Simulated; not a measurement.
**Ga2SO (model structure) sheet: optical absorption**

A sheet has no bulk dielectric constant, so the results for Ga2SO (model structure) are given per area. The structure is a model built here, which may or may not match a known phase.

Main program and level: unnamed code; DFT, PBE, plane-wave PAW, default files, scalar-relativistic, independent-particle optical response without local fields.

This is a report of a sequence of runs, with most program output left out.

## (1) Starting point

The cell holds 4 atoms: 2 Ga, 1 S and 1 O. Its edges and angles: a = 3.325 Å, b = 3.325 Å, c = 32.229 Å, α = 90.0°, β = 90.0°, γ = 60.0°. The S of the upper face replaced by O in a single layer of GaS. Vacuum lies along c. The height across the vacuum is the one that the program set for its solve, not the one typed.

## (2) Relaxation

Spectra hang on bond lengths, so the cell is first brought to its minimum.

This step: DFT, PBE, plane-wave PAW, default files, scalar-relativistic, relaxation.

input.yaml

```yaml
crystal:
  lattice:
    - [3.32504061, 0.0, 0.0]
    - [1.66252031, 2.87956963, 0.0]
    - [0.0, 0.0, 20.56739631]
  atoms:
    - { symbol: Ga, position: [0.66666667, 0.66666667, 0.55464821] }
    - { symbol: Ga, position: [0.66666667, 0.66666667, 0.44535179] }
    - { symbol: S, position: [0.33333333, 0.33333333, 0.39754954] }
    - { symbol: O, position: [0.0, 0.0, 0.60245046] }
  periodic: [true, true, false]
kpoints:
  mp_grid: { grid: [9, 9, 1] }
scf:
  occupations: { method: fermi_dirac, width: 0.05 }
hamiltonian:
  xc: pbe
  pseudopotentials: { kind: paw }
output:
  forces: true
  stress: true
relax:
  f_tol: 0.02
  max_steps: 50
  cell: {}
```

On the command line:

```bash
dft run input.yaml --threads 4 --pin off --max-ram 8192MiB --backend cpu --events-out ev --progress --plain --runs-dir out
```

Run time: 16 s. Hardware: 4 threads of AMD EPYC 7R13 (Zen 3), shared host; peak memory 0.65 GiB.

With the open boundary the program solves in a cell lengthened to 32.2 Å along the normal; volumes below are of that cell.

Step by step:

| step | energy less that of the first step (eV) | largest force component (eV/Å) | volume (Å³) |
| --- | --- | --- | --- |
| 1 | 0.0000 | 5.2319 | 308.58 |
| 2 | -1.1200 | 1.0137 | 321.70 |
| 3 | -1.1851 | 0.2376 | 317.50 |
| 4 | -1.1880 | 0.0504 | 317.50 |
| 5 | -1.1881 | 0.0035 | 317.69 |
| 6* | -1.1912 | 0.0036 | 317.69 |
| 7 | -1.1912 | 0.0006 | 318.01 |
| 8* | -1.1913 | 0.0006 | 318.01 |

Relaxation steps marked * repeat the geometry before them on a plane-wave basis chosen anew for their cell, so energy and pressure can jump there.

The run keeps the 6 symmetry operations that it works with, so distortions that break them were not tested.

| cell as run | before | after | change |
| --- | --- | --- | --- |
| a (Å) | 3.325 | 3.375 | +1.5 % |
| b (Å) | 3.325 | 3.375 | +1.5 % |

The atoms that moved most (Å, along periodic axes as changes of fractional coordinates times the final cell, across vacuum about the mean position):

| atom | dx | dy | dz | length |
| --- | --- | --- | --- | --- |
| Ga1 | 0.000 | 0.000 | 0.276 | 0.276 |
| S3 | 0.000 | 0.000 | -0.176 | 0.176 |
| O4 | 0.000 | 0.000 | -0.141 | 0.141 |
| Ga2 | 0.000 | 0.000 | 0.041 | 0.041 |

Final coordinates:

```cif
data_structure
_symmetry_space_group_name_H-M 'P 1'
_symmetry_Int_Tables_number 1
_cell_length_a 3.3755
_cell_length_b 3.3755
_cell_length_c 32.2286
_cell_angle_alpha 90.000
_cell_angle_beta 90.000
_cell_angle_gamma 60.000
_cell_volume 318.01
loop_
_atom_site_label
_atom_site_type_symbol
_atom_site_fract_x
_atom_site_fract_y
_atom_site_fract_z
_atom_site_occupancy
Ga1 Ga 0.66667 0.66667 0.36253 1
Ga2 Ga 0.66667 0.66667 0.28547 1
S3 S 0.33333 0.33333 0.24824 1
O4 O 0.00000 0.00000 0.38010 1
```

The relaxation ends with a largest force component of 5.7e-4 eV/Å.

## (3) Ground state and bands

The self-consistent density comes first; it also tells whether there is a gap, which decides the occupations and the need for a Drude term.

This step: DFT, PBE, plane-wave PAW, default files, scalar-relativistic, ground state.

input.yaml

```yaml
crystal:
  lattice:
    - [3.3754525821, -2.9e-09, 0.0]
    - [1.6877262936, 2.9232276839, 0.0]
    - [0.0, 0.0, 32.2285568518]
  atoms:
    - { symbol: Ga, position: [0.6666666667, 0.6666666667, 0.3625294122] }
    - { symbol: Ga, position: [0.6666666667, 0.6666666667, 0.2854713962] }
    - { symbol: S, position: [0.3333333333, 0.3333333333, 0.2482432811] }
    - { symbol: O, position: [0.0, 0.0, 0.3801020035] }
  periodic: [true, true, false]
kpoints:
  mp_grid: { grid: [9, 9, 1] }
  band_path:
    path:
      - [0.0, 0.0, 0.0]
      - [0.0, -0.5, 0.0]
      - [0.33333333, -0.33333333, 0.0]
      - [0.0, 0.0, 0.0]
    npoints: 20
scf:
  occupations: { method: fermi_dirac, width: 0.05 }
  n_extra_bands: 8
hamiltonian:
  xc: pbe
  pseudopotentials: { kind: paw }
output:
  forces: true
  stress: true
  populations: true
  write_bands: true
  write_density: true
  write_potential: true
  elf: true
  volumetric_format: npy
```

Run time: 8.7 s. Hardware: 4 threads; peak memory 0.79 GiB; 32 s of CPU time.

This step gave:

```
free energy                  : -9036.7433 eV
Fermi energy                 : -5.360 eV
gap by band count            : 1.378 eV
electrons                    : 38
symmetry operations          : 6
gap on the path              : 1.378 eV
least direct gap on the path : 1.378 eV
```

There is a gap, 1.38 eV on the path, so no carriers' term is needed.

The electronic bands at the labelled points (eV, zero at the Fermi level; v1 is the highest filled band, c1 the lowest empty one):

| point | v4 | v3 | v2 | v1 | c1 | c2 | c3 | c4 |
| --- | --- | --- | --- | --- | --- | --- | --- | --- |
| Γ | -3.32 | -1.72 | -0.71 | -0.71 | 0.67 | 4.06 | 4.91 | 5.18 |
| halfway | -3.77 | -3.25 | -1.55 | -0.99 | 2.01 | 3.52 | 4.66 | 5.76 |
| M | -3.40 | -3.34 | -2.20 | -1.52 | 2.00 | 2.77 | 3.56 | 6.06 |
| halfway | -3.76 | -3.18 | -2.87 | -1.50 | 2.46 | 3.23 | 4.31 | 5.34 |
| K | -4.74 | -2.98 | -2.67 | -1.63 | 2.65 | 3.52 | 3.78 | 5.86 |
| halfway | -3.93 | -3.17 | -2.38 | -0.93 | 2.47 | 3.77 | 4.79 | 5.39 |
| Γ | -3.32 | -1.72 | -0.71 | -0.71 | 0.67 | 4.06 | 4.91 | 5.18 |

ELF in the ca plane at fractional y = 0.667, with atoms of Ga within 0.2 Å of it. It is the smooth field of the valence electrons, not physical close to the nuclei.

Values, 5 rows by 16 columns, each cell a mean:
```
0.00 0.00 0.03 0.21 0.34 0.20 0.51 0.25 0.17 0.09 0.01 0.00 0.00 0.00 0.00 0.00
0.00 0.00 0.00 0.04 0.17 0.07 0.49 0.18 0.11 0.07 0.00 0.00 0.00 0.00 0.00 0.00
0.00 0.00 0.03 0.21 0.34 0.20 0.51 0.25 0.16 0.09 0.01 0.00 0.00 0.00 0.00 0.00
0.00 0.01 0.17 0.62 0.69 0.33 0.19 0.18 0.39 0.22 0.03 0.00 0.00 0.00 0.00 0.00
0.00 0.01 0.17 0.63 0.70 0.32 0.18 0.18 0.41 0.23 0.03 0.00 0.00 0.00 0.00 0.00
```
Atoms in or near the plane, at fractional coordinates: Ga at (0.36, 0.67), Ga at (0.29, 0.67).

Electrostatic potential energy in the ca plane at fractional y = 0.667, with atoms of Ga within 0.2 Å of it. With pseudopotentials it is smooth inside the atoms' cores, unlike the true potential.

Ten even steps from '0' (-28 eV) to '9' (0 eV), each cell a mean:
```
99999999999999999998875224787422578999999999
99999999999999999999851001575000058999999999
99999999999999999999840000363000037899999999
99999999999999999999840000474000047899999999
99999999999999999999863102676200268999999999
99999999999999999998776556888655789999999999
99999999999999999987667888898888899999999999
99999999999999999987667888899888899999999999
99999999999999999998777778888877789999999999
```
Atoms in or near the plane, at fractional coordinates: Ga at (0.36, 0.67), Ga at (0.29, 0.67).

## (4) Spectrum

With the density converged, the vertical transitions are summed over the zone.

This step: DFT, PBE, plane-wave PAW, default files, scalar-relativistic, independent-particle optical response without local fields.

input.yaml, the sections that differ from step 3:

```yaml
kpoints:
  mp_grid: { grid: [9, 9, 1] }
scf:
  occupations: { method: fixed }
output:
  optics:
    e_range: [0, 10]
    de: 0.05
    sigma: 0.1
    nscf_kmesh: { grid: [18, 18, 1] }
    bands: { spectra_wanted_up_to: 10 }
# crystal, hamiltonian: as in step 3
```

The job ended after 44 s (4 threads; peak memory 1.3 GiB).

Numbers from this step:

| Item | Value |
| --- | --- |
| static polarisability along x | 3.503 Å |
| onset (0.5 % absorbance, or the direct gap if higher) | 2.291 eV |
| strongest absorbance peak | 6.190 eV |
| peak absorbance | 25.87 % |
| least direct gap on the mesh | 1.378 eV |
| bands summed | 45 |
| spectra valid up to | 14.38 eV |
| program's estimate of the k-sum error in Im epsilon | 0.11 % |
| electrons in the f-sum | 13.67 |

The absorbance of the free sheet, E ∥ x or y has structure finer than the step of the table below, so its rows give means over 0.25 eV, whole bins alone (the curve runs from 0 to 10 eV). Peaks (eV: height): 4.200: 14.1, 6.200: 25.8.

Table of absorbance of the free sheet, E ∥ x or y by photon energy; means over each step:

| photon energy (eV) | absorbance of the free sheet, E ∥ x or y (%) |
| --- | --- |
| 1.00 | 0 |
| 1.25 | 0.0615 |
| 1.50 | 0.391 |
| 1.75 | 0.302 |
| 2.00 | 0.214 |
| 2.25 | 0.491 |
| 2.50 | 1.92 |
| 2.75 | 1.78 |
| 3.00 | 2.47 |
| 3.25 | 5.90 |
| 3.50 | 5.94 |
| 3.75 | 5.47 |
| 4.00 | 8.39 |
| 4.25 | 11.8 |
| 4.50 | 6.30 |
| 4.75 | 5.75 |
| 5.00 | 10.0 |
| 5.25 | 16.3 |
| 5.50 | 18.7 |
| 5.75 | 19.7 |
| 6.00 | 22.5 |
| 6.25 | 23.5 |
| 6.50 | 17.4 |
| 6.75 | 15.9 |
| 7.00 | 17.2 |
| 7.25 | 16.5 |
| 7.50 | 14.8 |
| 7.75 | 14.3 |
| 8.00 | 11.5 |
| 8.25 | 10.3 |
| 8.50 | 10.3 |
| 8.75 | 9.39 |
| 9.00 | 10.2 |
| 9.25 | 9.81 |
| 9.50 | 9.65 |
| 9.75 | 8.91 |

The Im polarisability per area, E ∥ x or y has structure finer than the step of the table below, so its rows give means over 0.25 eV, whole bins alone (the curve runs from 0 to 10 eV). Peaks (eV: height): 4.200: 6.19, 5.400: 7.32, 6.200: 9.11.

Table of Im polarisability per area, E ∥ x or y by photon energy; means over each step:

photon energy (eV), Im polarisability per area, E ∥ x or y (Å) and a bar:
```
     1.00       0.00 
     1.25       0.07 
     1.50       0.41 ##
     1.75       0.27 #
     2.00       0.17 #
     2.25       0.34 #
     2.50       1.23 #####
     2.75       1.04 ####
     3.00       1.32 #####
     3.25       3.04 ###########
     3.50       2.85 ###########
     3.75       2.43 #########
     4.00       3.63 ##############
     4.25       5.04 ###################
     4.50       2.36 #########
     4.75       2.02 ########
     5.00       3.55 #############
     5.25       5.94 ######################
     5.50       6.71 #########################
     5.75       6.82 ##########################
     6.00       7.78 #############################
     6.25       7.98 ##############################
     6.50       5.17 ###################
     6.75       4.45 #################
     7.00       4.72 ##################
     7.25       4.36 ################
     7.50       3.67 ##############
     7.75       3.41 #############
     8.00       2.56 ##########
     8.25       2.20 ########
     8.50       2.13 ########
     8.75       1.87 #######
     9.00       1.99 #######
     9.25       1.86 #######
     9.50       1.77 #######
     9.75       1.58 ######
```

Re polarisability per area, E ∥ x or y against photon energy:

| photon energy (eV) | Re polarisability per area, E ∥ x or y (Å) |
| --- | --- |
| 0.00 | 3.50 |
| 0.25 | 3.51 |
| 0.50 | 3.55 |
| 0.75 | 3.61 |
| 1.00 | 3.72 |
| 1.25 | 3.97 |
| 1.50 | 3.91 |
| 1.75 | 3.88 |
| 2.00 | 4.15 |
| 2.25 | 4.84 |
| 2.50 | 4.64 |
| 2.75 | 4.64 |
| 3.00 | 5.49 |
| 3.25 | 5.18 |
| 3.50 | 4.12 |
| 3.75 | 4.37 |
| 4.00 | 5.67 |
| 4.25 | 2.01 |
| 4.50 | 2.57 |
| 4.75 | 4.22 |
| 5.00 | 5.88 |
| 5.25 | 5.54 |
| 5.50 | 2.74 |
| 5.75 | 3.40 |
| 6.00 | 1.66 |
| 6.25 | -1.94 |
| 6.50 | -1.75 |
| 6.75 | -1.30 |
| 7.00 | -1.02 |
| 7.25 | -2.23 |
| 7.50 | -1.84 |
| 7.75 | -2.24 |
| 8.00 | -2.19 |
| 8.25 | -2.02 |
| 8.50 | -1.61 |
| 8.75 | -1.52 |
| 9.00 | -1.35 |
| 9.25 | -1.57 |
| 9.50 | -1.49 |
| 9.75 | -1.54 |
| 10.00 | -1.63 |

## (5) Static response with local fields

A static field by perturbation theory: the induced potential is included, and the Born charges come with it.

This step: DFT, PBE, plane-wave PAW, default files, scalar-relativistic, static field response by perturbation theory with local fields.

Edit input.yaml of step 4 so:

```diff
@@ -18,8 +18,2 @@
   pseudopotentials: { kind: paw }
-output:
-  optics:
-    e_range: [0, 10]
-    de: 0.05
-    sigma: 0.1
-    nscf_kmesh: { grid: [18, 18, 1] }
-    bands: { spectra_wanted_up_to: 10 }
+dielectric: {}
```

Run time: 42 s. Hardware: 4 threads; peak memory 1.4 GiB; 2.5 min of CPU time.

This step gave:

| Item | Value |
| --- | --- |
| static polarisability along x | 3.283 Å |

Polarisability per area with local fields (Å):

```
3.28 0.00 0.00
0.00 3.28 0.00
0.00 0.00 0.46
```

Diagonal elements. Born, by row:

| atom | Z*xx (e) | Z*yy (e) | Z*zz (e) |
| --- | --- | --- | --- |
| Ga1 | 2.673 | 2.673 | 0.342 |
| Ga2 | 2.124 | 2.124 | 0.173 |
| S3 | -2.141 | -2.141 | -0.179 |
| O4 | -2.655 | -2.655 | -0.337 |

The principal values of the polarisability per area with local fields are 0.46, 3.28 and 3.28 Å.

## (6) What came out

```yaml
gap_on_the_path: 1.38 eV
least_direct_gap_on_the_path: 1.38 eV
static_polarisability_along_x: 3.50 Å
onset_0p5_absorbance_or_the_direct_gap_if_higher: 2.29 eV
strongest_absorbance_peak: 6.19 eV
peak_absorbance: 25.9 %
static_polarisability_along_x_static_response_with_local_fields: 3.28 Å
```

What this shows: At this level (PBE, independent particles) the Ga2SO sheet has a static in-plane polarisability of 3.50 Å (3.28 Å with local fields) and absorbs 0.3 % of green light at normal incidence. The gap on the path is direct, 1.38 eV. The absorbance passes 0.5 % only at 2.29 eV, 0.91 eV above the least direct gap: the lowest transitions are weak or forbidden for this polarisation, or few states take part. In the base run the highest peak of the absorbance is 25.9 % of normally incident light, at 6.19 eV (E ∥ x, up to 10 eV). With local fields and the functional's kernel the static response is 3.28 against 3.50 for independent particles (-6 %). In the base spectrum excitons and phonon-assisted transitions are missing, and so are local fields; PBE gaps are as a rule too small, which pulls the onset down and the polarisability up. In the base run ε includes the program's bounded estimate of what the bands above those summed add. In the base run the cell is 32.2 Å high, and the in-plane polarisability is (ε − 1) times that height over 4π; a run in another cell uses its own height.

[Logs are printed without paths, hosts, clocks, repeated set-up lines and the standing remarks that a program may print on its own settings, such as how far it seeks lower states.]

[Hosts, paths, dates, database ids (printed as entryN), source tags and the programs' standing remarks are cut or masked in the printed files.]
